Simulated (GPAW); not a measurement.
# Cost against accuracy in the optics of GaN, part 2 of 2

How far do the settings move the optical read-outs of GaN? The cell comes from an older database entry, whose edges can differ from later determinations, mostly by under a per cent.

GPAW 26.7.0; DFT, LDA, plane-wave PAW (GPAW data sets), scalar-relativistic, RPA, optical limit.

So far, electronic dielectric constant ε∞, mean over x, y and z (by symmetry where fewer were run): step 3 (dielectric function, RPA) 5.70.

The database entry behind the starting cell differs from later determinations by our own check (about 0.3 % short, ideal inner coordinate), so it need not match the best structure at ambient conditions.

### 7. Scissors of 1.6 eV

The gap is opened by hand; the transitions move up and the static response falls.

df.py reads:

```python
from gpaw.response.df import DielectricFunction

df = DielectricFunction('full.gpw', frequencies={'type': 'nonlinear', 'domega0': 0.03, 'omega2': 8},
                        ecut=50,
                        eta=0.15,
                        nbands=43,
                        eshift=1.6,
                        txt='df.txt')
for direction in ['x', 'z']:
    df.get_dielectric_function(xc='RPA', direction=direction, filename=f'df_{direction}.csv')
```

Started as:

```console
> OMP_NUM_THREADS=1 python df.py
```

Numbers of over 12 decimals in the logs are rounded to 6 here.

The program printed:

```text
Using integrator: PointIntegrator
NonLinearFrequencyDescriptor(from 0.000 to 55.235 eV, 478 points)
Nonperiodic BCs:  [False False False]
Using integrator: PointIntegrator
NonLinearFrequencyDescriptor(from 0.000 to 55.235 eV, 478 points)
Nonperiodic BCs:  [False False False]

Calculating chi0 body with:
    Ground state adapter containing:
    Number of spins: 1
    Number of kpoints: 864
    Number of irreducible kpoints: 100
    Number of completely occupied states: 8
    Number of partially occupied states: 8

    Linear response parametrization:
    q_c: [0.0, 0.0, 0.0]
[...]
Calculating chi0 optical extensions with:
    Ground state adapter containing:
    Number of spins: 1
    Number of kpoints: 864
    Number of irreducible kpoints: 100
    Number of completely occupied states: 8
    Number of partially occupied states: 8

    Linear response parametrization:
    Number of frequency points: 478
    Planewave cutoff: 50.0
    Number of bands: 43
    Number of planewaves: 35
    Broadening (eta): 0.15
Integrating chi0 head and wings.

Symmetries of q_c:
    Direct symmetries (Uq -> q): 6
    Indirect symmetries (TUq -> q): 6
In total 12 allowed symmetries.

100 groups of equivalent kpoints. 88.425926% reduction.

Integral kind: spectral function wings
```

It took 13 s on 1 thread of Arm Neoverse V2, shared host; peak memory 0.23 GiB.

This step gave:

| Item | Value |
| --- | --- |
| electronic dielectric constant ε∞, mean over x, y and z (by symmetry where fewer were run) | 4.799 |
| main peak of Im epsilon, first axis | 7.964 eV |

The runs together, line E ∥ x. Im ε, E ∥ x against photon energy; read off at these points:

```
photon energy (eV)  base run  scissors of 1.6 eV
             0.000         0                   0
             0.250    0.0118             0.00444
             0.500    0.0245             0.00897
             0.750    0.0394              0.0137
             1.000    0.0586              0.0187
             1.250    0.0877              0.0243
             1.500     0.145              0.0304
             1.750     0.339              0.0376
             2.000     0.822              0.0461
             2.250     0.465              0.0569
             2.500     0.943              0.0715
             2.750      1.50              0.0934
             3.000      1.09               0.134
             3.250      2.15               0.242
             3.500      1.51               0.724
             3.750      1.48               0.541
             4.000      2.14               0.632
             4.250      2.00                1.59
             4.500      1.84                1.08
             4.750      2.39                1.83
             5.000      3.56                1.76
             5.250      3.52                1.34
             5.500      4.66                1.92
             5.750      6.47                2.06
             5.816      6.60                2.00
             6.000      5.90                1.91
             6.250      7.27                2.03
             6.387      7.85                2.60
             6.500      7.42                3.36
             6.750      6.30                3.24
             7.000      6.44                4.02
             7.250      6.67                6.00
             7.500      6.45                6.40
             7.750      6.85                6.39
             7.788      6.89                6.70
             7.966      6.79                7.88
             8.000      6.78                7.80
             8.250      5.57                6.45
             8.500      5.71                6.35
             8.704      6.24                6.81
             8.750      6.12                6.85
             9.000      5.26                6.43
             9.250      4.05                6.70
             9.500      4.66                6.87
             9.750      4.38                6.22
            10.000      4.02                5.34
            10.250      3.73                6.19
            10.500      3.84                5.67
            10.750      4.25                4.40
            11.000      4.27                4.39
            11.250      5.07                4.44
            11.500      5.25                4.20
            11.556      5.27                4.11
            11.750      5.15                3.75
            12.000      4.69                3.85
            12.250      4.09                4.04
            12.500      3.80                4.28
            12.750      3.65                4.70
            13.000      2.91                5.28
            13.169      2.45                5.29
            13.250      2.34                5.28
            13.500      2.17                4.93
            13.750      2.16                4.25
```

ε∞ goes from 5.70 to 4.80 and the main peak goes from 6.36 to 7.96 eV, at about the same cost with the bands' step included (this step alone took 13 s, against 13 s).

### 8. Scissors of 2 eV

Edit df.py of step 7 so:

```diff
@@ -6,3 +6,3 @@
                         nbands=43,
-                        eshift=1.6,
+                        eshift=2.0,
                         txt='df.txt')
```

Started as:

```console
> OMP_NUM_THREADS=1 python df.py
```

The program printed:

```text
Using integrator: PointIntegrator
NonLinearFrequencyDescriptor(from 0.000 to 55.235 eV, 478 points)
Nonperiodic BCs:  [False False False]
Using integrator: PointIntegrator
NonLinearFrequencyDescriptor(from 0.000 to 55.235 eV, 478 points)
Nonperiodic BCs:  [False False False]

Calculating chi0 body with:
    Ground state adapter containing:
    Number of spins: 1
    Number of kpoints: 864
    Number of irreducible kpoints: 100
    Number of completely occupied states: 8
    Number of partially occupied states: 8

    Linear response parametrization:
    q_c: [0.0, 0.0, 0.0]
[...]
Calculating chi0 optical extensions with:
    Ground state adapter containing:
    Number of spins: 1
    Number of kpoints: 864
    Number of irreducible kpoints: 100
    Number of completely occupied states: 8
    Number of partially occupied states: 8

    Linear response parametrization:
    Number of frequency points: 478
    Planewave cutoff: 50.0
    Number of bands: 43
    Number of planewaves: 35
    Broadening (eta): 0.15
Integrating chi0 head and wings.

Symmetries of q_c:
    Direct symmetries (Uq -> q): 6
    Indirect symmetries (TUq -> q): 6
In total 12 allowed symmetries.

100 groups of equivalent kpoints. 88.425926% reduction.

Integral kind: spectral function wings
```

Run time: 13 s. Hardware: 1 thread; peak memory 0.23 GiB.

Numbers from this step:

```
electronic dielectric constant ε∞, mean over x, y and z (by symmetry where fewer were run) : 4.633
main peak of Im epsilon, first axis                                                        : 8.364 eV
```

The Im ε, E ∥ x has structure finer than the step of the table below, so its rows give means over 0.5 eV, whole bins alone (the curve runs from 0 to 14.0 eV). Peaks (eV: height): base run 6.39: 7.85, 8.70: 6.24, 11.56: 5.27; scissors of 2 eV 8.39: 7.84, 10.66: 6.26, 13.60: 5.29.

The runs together, line E ∥ x. Im ε, E ∥ x against photon energy; means over each step:

```
photon energy (eV)  base run  scissors of 2 eV
               0.5    0.0249           0.00751
               1.0    0.0602            0.0156
               1.5     0.166            0.0249
               2.0     0.610            0.0366
               2.5      1.01            0.0534
               3.0      1.42            0.0832
               3.5      1.62             0.185
               4.0      1.95             0.625
               4.5      1.98              1.02
               5.0      3.24              1.43
               5.5      4.85              1.63
               6.0      6.35              1.96
               6.5      7.17              1.99
               7.0      6.53              3.25
               7.5      6.57              4.86
               8.0      6.57              6.36
               8.5      5.73              7.17
               9.0      5.15              6.54
               9.5      4.41              6.59
              10.0      4.01              6.58
              10.5      3.91              5.74
              11.0      4.44              5.16
              11.5      5.23              4.42
              12.0      4.63              4.03
              12.5      3.82              3.92
              13.0      2.96              4.46
              13.5      2.18              5.25
```

ε∞ goes from 5.70 to 4.63 and the main peak goes from 6.36 to 8.36 eV, at about the same cost with the bands' step included (this step alone took 13 s, against 13 s).

### 9. The ladder

Times include the step that made the bands; memory is that of the last step alone.

Times are for 1 thread of Arm Neoverse V2, shared host. The runs compared:

```
no.                       run  electronic dielectric constant ε∞, mean over x, y and z (by symmetry where fewer were run)  main peak of Im epsilon, first axis (eV)     time  memory (GiB)
  1  dielectric function, RPA                                                                                       5.703                                     6.362  1.9 min          0.23
  2        scissors of 0.4 eV                                                                                       5.429                                     6.762  1.9 min          0.23
  3        scissors of 0.8 eV                                                                                       5.192                                     7.162  1.9 min          0.23
  4        scissors of 1.2 eV                                                                                       4.985                                     7.563  1.9 min          0.23
  5        scissors of 1.6 eV                                                                                       4.799                                     7.964  1.9 min          0.23
  6          scissors of 2 eV                                                                                       4.633                                     8.364  1.9 min          0.23
```

### 10. Outcome

```
electronic dielectric constant ε∞, mean over x, y and z (by symmetry where fewer were run) (RPA) : 5.70
main peak of Im epsilon, first axis                                                              : 6.36 eV
```

ε∞ moves most in “scissors of 2 eV” (-19 %), “scissors of 1.6 eV” (-16 %) and “scissors of 1.2 eV” (-13 %). On the mesh the gap is 1.97 eV and the least direct gap 1.97 eV. Across the runs of step 9 the electronic dielectric constant ε∞, mean over x, y and z (by symmetry where fewer were run) runs from 4.63 (scissors of 2 eV) to 5.70 (dielectric function, RPA). Excitons and phonon-assisted transitions are missing; LDA gaps are as a rule too small, which pulls the onset down and ε∞ up. The sum runs over mesh points, so small or evenly spaced maxima can still be ripples of the mesh.

[Machine, clock and banner lines and Python warnings are left out of the logs.]

[Logs are printed without paths, hosts, clocks, repeated set-up lines and the standing remarks that a program may print on its own settings, such as how far it seeks lower states.]

[Hosts, paths, dates, database ids (printed as entryN), source tags and the programs' standing remarks are cut or masked in the printed files.]
